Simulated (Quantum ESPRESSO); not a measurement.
# MgO (Periclase) under biaxial strain, [001] free

How do the gap, the valleys and the masses of MgO (Periclase) change in a film strained to its substrate, grown along [001]? The cell was relaxed beforehand at this level; its volume lies 2.1 % over that of the starting entry.

Main program and level: Quantum ESPRESSO 7.5; DFT PBE, scalar-relativistic, plane waves, SSSP efficiency pseudopotentials.

The database entry behind the starting cell differs from later determinations by our own check (about 0.1 % long), so it need not match the best structure at ambient conditions.

### 1. The structure

It takes space group Fm-3m (No. 225, cubic). The conventional cell has a = 4.246 Å, b = 4.246 Å, c = 4.246 Å, α = 90.00°, β = 90.00°, γ = 90.00°. Nearest to Mg lie 6 O at 2.12 Å. O has 6 Mg at 2.12 Å nearest. Farther neighbours and most contacts between anions are not listed.

### 2. Ground state

The ground state of the cell from which the strained cells are made.

Input file scf.in:

```
&control
   calculation = 'scf'
   prefix = 'x'
   outdir = './tmp'
   pseudo_dir = './pseudo'
   tprnfor = .true.
   tstress = .true.
/
&system
   ibrav = 0
   nat = 2
   ntyp = 2
   ecutwfc = 60.0
   ecutrho = 480.0
   occupations = 'fixed'
   nbnd = 6
/
&electrons
   conv_thr = 1.0d-12
   mixing_beta = 0.7
   electron_maxstep = 100
/
ATOMIC_SPECIES
 Mg     24.3050  Mg.upf
 O      15.9990  O.upf
CELL_PARAMETERS angstrom
     0.000000000    2.123229414    2.123229414
     2.123229414    0.000000000    2.123229414
     2.123229414    2.123229414    0.000000000
ATOMIC_POSITIONS crystal
 Mg     0.000000000   0.000000000   0.000000000
 O      0.500000000   0.500000000   0.500000000
K_POINTS automatic
 8 8 8 0 0 0
```

Started as:

```
> OMP_NUM_THREADS=1 mpirun -n 4 pw.x -nk 4 -in scf.in > scf.out
```

Log:

```text
Program PWSCF v.7.5

     This program is part of the open-source Quantum ESPRESSO suite
     for quantum simulation of materials; please cite
         "P. Giannozzi et al., J. Phys.:Condens. Matter 21 395502 (2009);
         "P. Giannozzi et al., J. Phys.:Condens. Matter 29 465901 (2017);
         "P. Giannozzi et al., J. Chem. Phys. 152 154105 (2020);
     in publications or presentations arising from this work. More details at

     file Mg.upf: wavefunction(s)  3S renormalized
[...]
Total force =     0.000000     Total SCF correction =     0.000000

     Computing stress (Cartesian axis) and pressure

          total   stress  (Ry/bohr**3)                   (kbar)     P=       -0.17
[...]
-0.00000000  -0.00000116  -0.00000000           -0.00       -0.17       -0.00
  -0.00000000  -0.00000000  -0.00000116           -0.00       -0.00       -0.17

     Writing all to output data dir ./tmp/x.save/ :
     XML data file, charge density, pseudopotentials, collected wavefunctions

   JOB DONE.
[key lines of the parts left out:]
!    total energy              =     -75.53766193 Ry
convergence has been achieved in  12 iterations
```

Wall time 3.1 s (4 MPI ranks of Arm Neoverse V1, shared host); peak memory 0.08 GiB.

This step gave:

* free energy: -1027.7422 eV
* energy per atom: -513.8711 eV
* volume per atom: 9.572 Å³
* pressure: -0.017 GPa
* gap on the ground-state mesh: 4.489 eV

At this level the gap is 4.49 eV on the k-mesh of the self-consistent run, which can miss the band edges.

### 3. Cell, strain +0 %

The unstrained member of the series.

scf.in, as its differences from that of step 2:

```diff
@@ -14,7 +14,8 @@
    ecutrho = 480.0
-   occupations = 'fixed'
-   nbnd = 6
+   occupations = 'smearing'
+   smearing = 'gaussian'
+   degauss = 0.001
 /
 &electrons
-   conv_thr = 1.0d-12
+   conv_thr = 1.0d-10
    mixing_beta = 0.7
```

Log:

```text
[banner, memory and clock lines left out]
Program PWSCF v.7.5

     file Mg.upf: wavefunction(s)  3S renormalized
     file O.upf: wavefunction(s)  2P renormalized
     Message from routine setup:
     using ibrav=0 with symmetry is DISCOURAGED, use correct ibrav instead

     G-vector sticks info

     bravais-lattice index     =            0
     lattice parameter (alat)  =       5.6743  a.u.
     unit-cell volume          =     129.1866 (a.u.)^3
[...]
Total force =     0.000000     Total SCF correction =     0.000000

     Computing stress (Cartesian axis) and pressure

          total   stress  (Ry/bohr**3)                   (kbar)     P=       -0.17
  -0.00000118   0.00000000   0.00000000           -0.17        0.00        0.00
   0.00000000  -0.00000118   0.00000000            0.00       -0.17        0.00
   0.00000000   0.00000000  -0.00000118            0.00        0.00       -0.17

     XML data file, charge density, pseudopotentials, collected wavefunctions
[key lines of the parts left out:]
!    total energy              =     -75.53766193 Ry
the Fermi energy is     6.0798 ev
convergence has been achieved in  10 iterations
```

Elapsed: 2.9 s, on 4 MPI ranks; peak memory 0.08 GiB; 11 s of CPU time.

The pressure is -0.02 GPa.

The run ends at a pressure of -0.02 GPa.

### 4. Band edges, strain +0 %

The curvature is taken from levels at small steps around each extremum, in 13 directions and at two step lengths.

Input file bands.in:

```
&control
  verbosity = 'high'
   calculation = 'bands'
   prefix = 'x'
   outdir = './tmp'
   pseudo_dir = './pseudo'
/
&system
  nbnd = 12
   ibrav = 0
   nat = 2
   ntyp = 2
   ecutwfc = 60.0
   ecutrho = 480.0
   occupations = 'smearing'
   smearing = 'gaussian'
   degauss = 0.001
/
&electrons
  diago_full_acc = .true.
  diago_thr_init = 1.0d-9
   conv_thr = 1.0d-10
   mixing_beta = 0.7
   electron_maxstep = 100
/
ATOMIC_SPECIES
 Mg     24.3050  Mg.upf
 O      15.9990  O.upf
CELL_PARAMETERS angstrom
     0.000000000    2.123229414    2.123229414
     2.123229414    0.000000000    2.123229414
     2.123229414    2.123229414    0.000000000
ATOMIC_POSITIONS crystal
 Mg     0.000000000   0.000000000   0.000000000
 O      0.500000000   0.500000000   0.500000000
K_POINTS crystal
 106
   0.000000000  0.000000000  0.000000000 1
   0.000000000  0.002703380  0.002703380 1
   0.002703380  0.000000000  0.002703380 1
   0.002703380  0.002703380  0.000000000 1
   0.001911578  0.001911578  0.003823156 1
  -0.001911578  0.001911578  0.000000000 1
   0.001911578  0.003823156  0.001911578 1
  -0.001911578  0.000000000  0.001911578 1
      [... 98 more points cut here ...]
```

Started as:

```
> OMP_NUM_THREADS=1 mpirun -n 4 pw.x -nk 4 -in bands.in > bands.out
```

Log:

```text
[banner, memory and clock lines left out]
Program PWSCF v.7.5

     file Mg.upf: wavefunction(s)  3S renormalized
     file O.upf: wavefunction(s)  2P renormalized

     Atomic positions and unit cell read from directory:
     ./tmp/x.save/

     Message from routine setup:
     using ibrav=0 with symmetry is DISCOURAGED, use correct ibrav instead

     G-vector sticks info

     bravais-lattice index     =            0
     lattice parameter (alat)  =       5.6743  a.u.
     unit-cell volume          =     129.1866 (a.u.)^3
     number of atoms/cell      =            2
[...]
24.8836  26.6656  26.6687  28.9689

          k =-0.0000 0.0038 0.0000 (   965 PWs)   bands (ev):

   -11.7696   5.3899   5.3905   5.3905   9.8806  21.0696  21.0717  21.0717
    24.8836  26.6656  26.6687  28.9689

          k = 0.0000-0.0000 0.0038 (   965 PWs)   bands (ev):

   -11.7696   5.3899   5.3905   5.3905   9.8806  21.0696  21.0717  21.0717
    24.8836  26.6656  26.6687  28.9689

     [... levels at further points cut ...]
          k = 0.0083-0.0083-0.0083 (   965 PWs)   bands (ev):

   -11.7683   5.3803   5.3897   5.3897   9.8900  21.0451  21.0749  21.0749
    24.9144  26.6503  26.6503  28.9675

     XML data file, pseudopotentials, collected wavefunctions
```

Elapsed: 8 s, on 4 MPI ranks; peak memory 0.08 GiB.

Principal masses from central differences at 0.008 and 0.03 1/Å; none where several bands meet, where no mass tensor could be fitted or where the gap at the point is too small for a parabola; 0.04 and 0.08 1/Å away from Γ, extrapolated to zero step, since the plane-wave count jumps with k. Band extrema:

| band | point | k1 | k2 | k3 | valleys in the zone | degeneracy | E - E_VBM (eV) | direct gap there (eV) | m1 (m_e) | m2 (m_e) | m3 (m_e) | DOS mass of one valley (m_e) | conductivity mass (m_e) | non-parabolicity (1/eV) |
| --- | --- | --- | --- | --- | --- | --- | --- | --- | --- | --- | --- | --- | --- | --- |
| conduction | Γ | 0 | 0 | 0 | 1 | 1 | 4.489 | 4.489 | 0.337 | 0.337 | 0.337 | 0.337 | 0.337 | - |
| valence | Γ | 0 | 0 | 0 | 1 | 3 | 0 | 4.489 | - | - | - | - | - | - |

The gap is 4.489 eV.

### 5. Cell, strain -0.5 %

The strain in the plane is imposed. The free axis is adjusted in a few runs until its stress vanishes, with the ions relaxed where symmetry leaves them free; the last run is shown.

The cell differs from the one that the last finished run ended in (c 3.003 → 2.988 Å, γ 60.0 → 59.7°; other edges change by under 0.2 %).

scf.in, as its differences from that of step 3:

```diff
@@ -27,5 +27,5 @@
 CELL_PARAMETERS angstrom
-     0.000000000    2.123229414    2.123229414
-     2.123229414    0.000000000    2.123229414
-     2.123229414    2.123229414    0.000000000
+     0.000000000    2.112613267    2.130249188
+     2.112613267    0.000000000    2.130249188
+     2.112613267    2.112613267    0.000000000
 ATOMIC_POSITIONS crystal
```

Started as:

```
> OMP_NUM_THREADS=1 mpirun -n 4 pw.x -nk 4 -in scf.in > scf.out
```

Log:

```text
[banner, memory and clock lines left out]
Program PWSCF v.7.5

     file Mg.upf: wavefunction(s)  3S renormalized
     file O.upf: wavefunction(s)  2P renormalized
     Message from routine setup:
     using ibrav=0 with symmetry is DISCOURAGED, use correct ibrav instead

     G-vector sticks info

     bravais-lattice index     =            0
     lattice parameter (alat)  =       5.6695  a.u.
     unit-cell volume          =     128.3208 (a.u.)^3
[...]
Total force =     0.000000     Total SCF correction =     0.000000

     Computing stress (Cartesian axis) and pressure

          total   stress  (Ry/bohr**3)                   (kbar)     P=       10.53
   0.00010735   0.00000000  -0.00000000           15.79        0.00       -0.00
   0.00000000   0.00010735  -0.00000000            0.00       15.79       -0.00
  -0.00000000  -0.00000000   0.00000001           -0.00       -0.00        0.00

     XML data file, charge density, pseudopotentials, collected wavefunctions
[key lines of the parts left out:]
!    total energy              =     -75.53757773 Ry
the Fermi energy is     6.2108 ev
convergence has been achieved in  10 iterations
```

The job ended after 3.9 s (4 MPI ranks; peak memory 0.22 GiB).

With a free strain of +0.33 %, built into this cell, the stress on the free axis is gone.

### 6. Band edges, strain -0.5 %

Input file bands.in:

```
&control
  verbosity = 'high'
   calculation = 'bands'
   prefix = 'x'
   outdir = './tmp'
   pseudo_dir = './pseudo'
/
&system
  nbnd = 12
   ibrav = 0
   nat = 2
   ntyp = 2
   ecutwfc = 60.0
   ecutrho = 480.0
   occupations = 'smearing'
   smearing = 'gaussian'
   degauss = 0.001
/
&electrons
  diago_full_acc = .true.
  diago_thr_init = 1.0d-9
   conv_thr = 1.0d-10
   mixing_beta = 0.7
   electron_maxstep = 100
/
ATOMIC_SPECIES
 Mg     24.3050  Mg.upf
 O      15.9990  O.upf
CELL_PARAMETERS angstrom
     0.000000000    2.112613267    2.130249188
     2.112613267    0.000000000    2.130249188
     2.112613267    2.112613267    0.000000000
ATOMIC_POSITIONS crystal
 Mg     0.000000000   0.000000000   0.000000000
 O      0.500000000   0.500000000   0.500000000
K_POINTS crystal
 106
   0.000000000  0.000000000  0.000000000 1
   0.000000000  0.002689863  0.002689863 1
   0.002689863  0.000000000  0.002689863 1
   0.002712318  0.002712318  0.000000000 1
   0.001902020  0.001902020  0.003804040 1
  -0.001902020  0.001902020  0.000000000 1
   0.001917898  0.003819918  0.001902020 1
  -0.001917898 -0.000015878  0.001902020 1
      [... 98 more points cut here ...]
```

Started as:

```
> OMP_NUM_THREADS=1 mpirun -n 4 pw.x -nk 4 -in bands.in > bands.out
```

Log:

```text
[banner, memory and clock lines left out]
Program PWSCF v.7.5

     file Mg.upf: wavefunction(s)  3S renormalized
     file O.upf: wavefunction(s)  2P renormalized

     Atomic positions and unit cell read from directory:
     ./tmp/x.save/

     Message from routine setup:
     using ibrav=0 with symmetry is DISCOURAGED, use correct ibrav instead

     G-vector sticks info

     bravais-lattice index     =            0
     lattice parameter (alat)  =       5.6695  a.u.
     unit-cell volume          =     128.3208 (a.u.)^3
     number of atoms/cell      =            2
[...]
25.0048  26.6634  26.9293  28.9677

          k =-0.0000 0.0038-0.0000 (   965 PWs)   bands (ev):

   -11.7385   5.4490   5.4496   5.4676  10.0090  21.1177  21.2024  21.2046
    25.0048  26.6634  26.9293  28.9677

          k =-0.0000 0.0000 0.0038 (   965 PWs)   bands (ev):

   -11.7385   5.4496   5.4496   5.4670  10.0090  21.1156  21.2046  21.2046
    25.0047  26.6609  26.9316  28.9700

     [... levels at further points cut ...]
          k = 0.0083-0.0083-0.0083 (   965 PWs)   bands (ev):

   -11.7371   5.4417   5.4488   5.4645  10.0184  21.1088  21.1900  21.2077
    25.0355  26.6465  26.9133  28.9828

     XML data file, pseudopotentials, collected wavefunctions
```

Elapsed: 7.8 s, on 4 MPI ranks; peak memory 0.22 GiB; 31 s of CPU time.

Principal masses from central differences at 0.008 and 0.03 1/Å; none where several bands meet, where no mass tensor could be fitted or where the gap at the point is too small for a parabola; 0.04 and 0.08 1/Å away from Γ, extrapolated to zero step, since the plane-wave count jumps with k; none for the valence maximum, since another band lies close below it and the curvature changes within a few kT or between the two step lengths. Band extrema:

| band | point | k1 | k2 | k3 | valleys in the zone | degeneracy | E - E_VBM (eV) | direct gap there (eV) | m1 (m_e) | m2 (m_e) | m3 (m_e) | DOS mass of one valley (m_e) | conductivity mass (m_e) | non-parabolicity (1/eV) |
| --- | --- | --- | --- | --- | --- | --- | --- | --- | --- | --- | --- | --- | --- | --- |
| conduction | Γ | 0 | 0 | 0 | 1 | 1 | 4.541 | 4.541 | 0.335 | 0.342 | 0.342 | 0.34 | 0.34 | - |
| valence | Γ | 0 | 0 | 0 | 1 | 1 | 0 | 4.541 | - | - | - | - | - | - |

The gap is 4.541 eV, +51 meV against the first member of the series.

### 7. Cell, strain +0.5 %

The cell differs from the one that the last finished run ended in (c 2.988 → 3.018 Å, α 60.1 → 59.9°, β 60.1 → 59.9°, γ 59.7 → 60.3°; other edges change by under 0.2 %).

scf.in, as its differences from that of step 5:

```diff
@@ -27,5 +27,5 @@
 CELL_PARAMETERS angstrom
-     0.000000000    2.112613267    2.130249188
-     2.112613267    0.000000000    2.130249188
-     2.112613267    2.112613267    0.000000000
+     0.000000000    2.133845561    2.116209640
+     2.133845561    0.000000000    2.116209640
+     2.133845561    2.133845561    0.000000000
 ATOMIC_POSITIONS crystal
```

Started as:

```
> OMP_NUM_THREADS=1 mpirun -n 4 pw.x -nk 4 -in scf.in > scf.out
```

Log:

```text
[banner, memory and clock lines left out]
Program PWSCF v.7.5

     file Mg.upf: wavefunction(s)  3S renormalized
     file O.upf: wavefunction(s)  2P renormalized
     Message from routine setup:
     using ibrav=0 with symmetry is DISCOURAGED, use correct ibrav instead

     G-vector sticks info

     bravais-lattice index     =            0
     lattice parameter (alat)  =       5.6791  a.u.
     unit-cell volume          =     130.0503 (a.u.)^3
[...]
Total force =     0.000000     Total SCF correction =     0.000000

     Computing stress (Cartesian axis) and pressure

          total   stress  (Ry/bohr**3)                   (kbar)     P=      -10.10
  -0.00010255  -0.00000000   0.00000000          -15.09       -0.00        0.00
  -0.00000000  -0.00010255   0.00000000           -0.00      -15.09        0.00
   0.00000000   0.00000000  -0.00000081            0.00        0.00       -0.12

     XML data file, charge density, pseudopotentials, collected wavefunctions
[key lines of the parts left out:]
!    total energy              =     -75.53761620 Ry
the Fermi energy is     5.9600 ev
convergence has been achieved in  10 iterations
```

Elapsed: 4 s, on 4 MPI ranks; peak memory 0.22 GiB.

With a free strain of -0.33 %, built into this cell, the stress on the free axis is gone.

### 8. Band edges, strain +0.5 %

Input file bands.in:

```
&control
  verbosity = 'high'
   calculation = 'bands'
   prefix = 'x'
   outdir = './tmp'
   pseudo_dir = './pseudo'
/
&system
  nbnd = 12
   ibrav = 0
   nat = 2
   ntyp = 2
   ecutwfc = 60.0
   ecutrho = 480.0
   occupations = 'smearing'
   smearing = 'gaussian'
   degauss = 0.001
/
&electrons
  diago_full_acc = .true.
  diago_thr_init = 1.0d-9
   conv_thr = 1.0d-10
   mixing_beta = 0.7
   electron_maxstep = 100
/
ATOMIC_SPECIES
 Mg     24.3050  Mg.upf
 O      15.9990  O.upf
CELL_PARAMETERS angstrom
     0.000000000    2.133845561    2.116209640
     2.133845561    0.000000000    2.116209640
     2.133845561    2.133845561    0.000000000
ATOMIC_POSITIONS crystal
 Mg     0.000000000   0.000000000   0.000000000
 O      0.500000000   0.500000000   0.500000000
K_POINTS crystal
 106
   0.000000000  0.000000000  0.000000000 1
   0.000000000  0.002716897  0.002716897 1
   0.002716897  0.000000000  0.002716897 1
   0.002694442  0.002694442  0.000000000 1
   0.001921136  0.001921136  0.003842272 1
  -0.001921136  0.001921136  0.000000000 1
   0.001905258  0.003826394  0.001921136 1
  -0.001905258  0.000015878  0.001921136 1
      [... 98 more points cut here ...]
```

Started as:

```
> OMP_NUM_THREADS=1 mpirun -n 4 pw.x -nk 4 -in bands.in > bands.out
```

Log:

```text
[banner, memory and clock lines left out]
Program PWSCF v.7.5

     file Mg.upf: wavefunction(s)  3S renormalized
     file O.upf: wavefunction(s)  2P renormalized

     Atomic positions and unit cell read from directory:
     ./tmp/x.save/

     Message from routine setup:
     using ibrav=0 with symmetry is DISCOURAGED, use correct ibrav instead

     G-vector sticks info

     bravais-lattice index     =            0
     lattice parameter (alat)  =       5.6791  a.u.
     unit-cell volume          =     130.0503 (a.u.)^3
     number of atoms/cell      =            2
[...]
24.7659  26.4070  26.6753  28.6822

          k = 0.0000 0.0038-0.0000 (   965 PWs)   bands (ev):

   -11.8007   5.3134   5.3318   5.3324   9.7533  20.9401  20.9422  21.0278
    24.7659  26.4070  26.6753  28.6822

          k =-0.0000 0.0000 0.0038 (   965 PWs)   bands (ev):

   -11.8007   5.3128   5.3324   5.3324   9.7533  20.9422  20.9422  21.0256
    24.7660  26.4093  26.6732  28.6822

     [... levels at further points cut ...]
          k = 0.0083-0.0083-0.0083 (   969 PWs)   bands (ev):

   -11.7994   5.3082   5.3263   5.3315   9.7628  20.9237  20.9453  21.0227
    24.7966  26.3908  26.6567  28.6899

     XML data file, pseudopotentials, collected wavefunctions
```

The job ended after 8.8 s (4 MPI ranks; peak memory 0.22 GiB; 35 s of CPU time).

Principal masses from central differences at 0.008 and 0.03 1/Å; none where several bands meet, where no mass tensor could be fitted or where the gap at the point is too small for a parabola; 0.04 and 0.08 1/Å away from Γ, extrapolated to zero step, since the plane-wave count jumps with k. Band extrema:

| band | point | k1 | k2 | k3 | valleys in the zone | degeneracy | E - E_VBM (eV) | direct gap there (eV) | m1 (m_e) | m2 (m_e) | m3 (m_e) | DOS mass of one valley (m_e) | conductivity mass (m_e) | non-parabolicity (1/eV) |
| --- | --- | --- | --- | --- | --- | --- | --- | --- | --- | --- | --- | --- | --- | --- |
| conduction | Γ | 0 | 0 | 0 | 1 | 1 | 4.42 | 4.42 | 0.333 | 0.333 | 0.339 | 0.335 | 0.335 | - |
| valence | Γ | 0 | 0 | 0 | 1 | 2 | 0 | 4.42 | - | - | - | - | - | - |

The gap is 4.420 eV, -69 meV against the first member of the series.

### 9. Cell, strain -1 %

The cell differs from the one that the last finished run ended in (a 3.005 → 2.998 Å, b 3.005 → 2.998 Å, c 3.018 → 2.973 Å, α 59.9 → 60.3°, β 59.9 → 60.3°, γ 60.3 → 59.4°).

scf.in, as its differences from that of step 7:

```diff
@@ -27,5 +27,5 @@
 CELL_PARAMETERS angstrom
-     0.000000000    2.133845561    2.116209640
-     2.133845561    0.000000000    2.116209640
-     2.133845561    2.133845561    0.000000000
+     0.000000000    2.101997120    2.137621418
+     2.101997120    0.000000000    2.137621418
+     2.101997120    2.101997120    0.000000000
 ATOMIC_POSITIONS crystal
```

Started as:

```
> OMP_NUM_THREADS=1 mpirun -n 4 pw.x -nk 4 -in scf.in > scf.out
```

Log:

```text
[banner, memory and clock lines left out]
Program PWSCF v.7.5

     file Mg.upf: wavefunction(s)  3S renormalized
     file O.upf: wavefunction(s)  2P renormalized
     Message from routine setup:
     using ibrav=0 with symmetry is DISCOURAGED, use correct ibrav instead

     G-vector sticks info

     bravais-lattice index     =            0
     lattice parameter (alat)  =       5.6653  a.u.
     unit-cell volume          =     127.4740 (a.u.)^3
[...]
Total force =     0.000000     Total SCF correction =     0.000000

     Computing stress (Cartesian axis) and pressure

          total   stress  (Ry/bohr**3)                   (kbar)     P=       21.86
   0.00022282  -0.00000000  -0.00000000           32.78       -0.00       -0.00
  -0.00000000   0.00022282   0.00000000           -0.00       32.78        0.00
   0.00000000   0.00000000   0.00000011            0.00        0.00        0.02

     XML data file, charge density, pseudopotentials, collected wavefunctions
[key lines of the parts left out:]
!    total energy              =     -75.53734831 Ry
the Fermi energy is     6.3417 ev
convergence has been achieved in  10 iterations
```

Wall time 4 s (4 MPI ranks); peak memory 0.22 GiB; 16 s of CPU time.

With a free strain of +0.68 %, built into this cell, the stress on the free axis is gone.

(Continued in part 2 of 3.)

[Launcher and loader lines and one remark on files are left out of these logs.]

[Logs are printed without paths, hosts, clocks, repeated set-up lines and the standing remarks that a program may print on its own settings, such as how far it seeks lower states.]

[Hosts, paths, dates, database ids (printed as entryN), source tags and the programs' standing remarks are cut or masked in the printed files.]
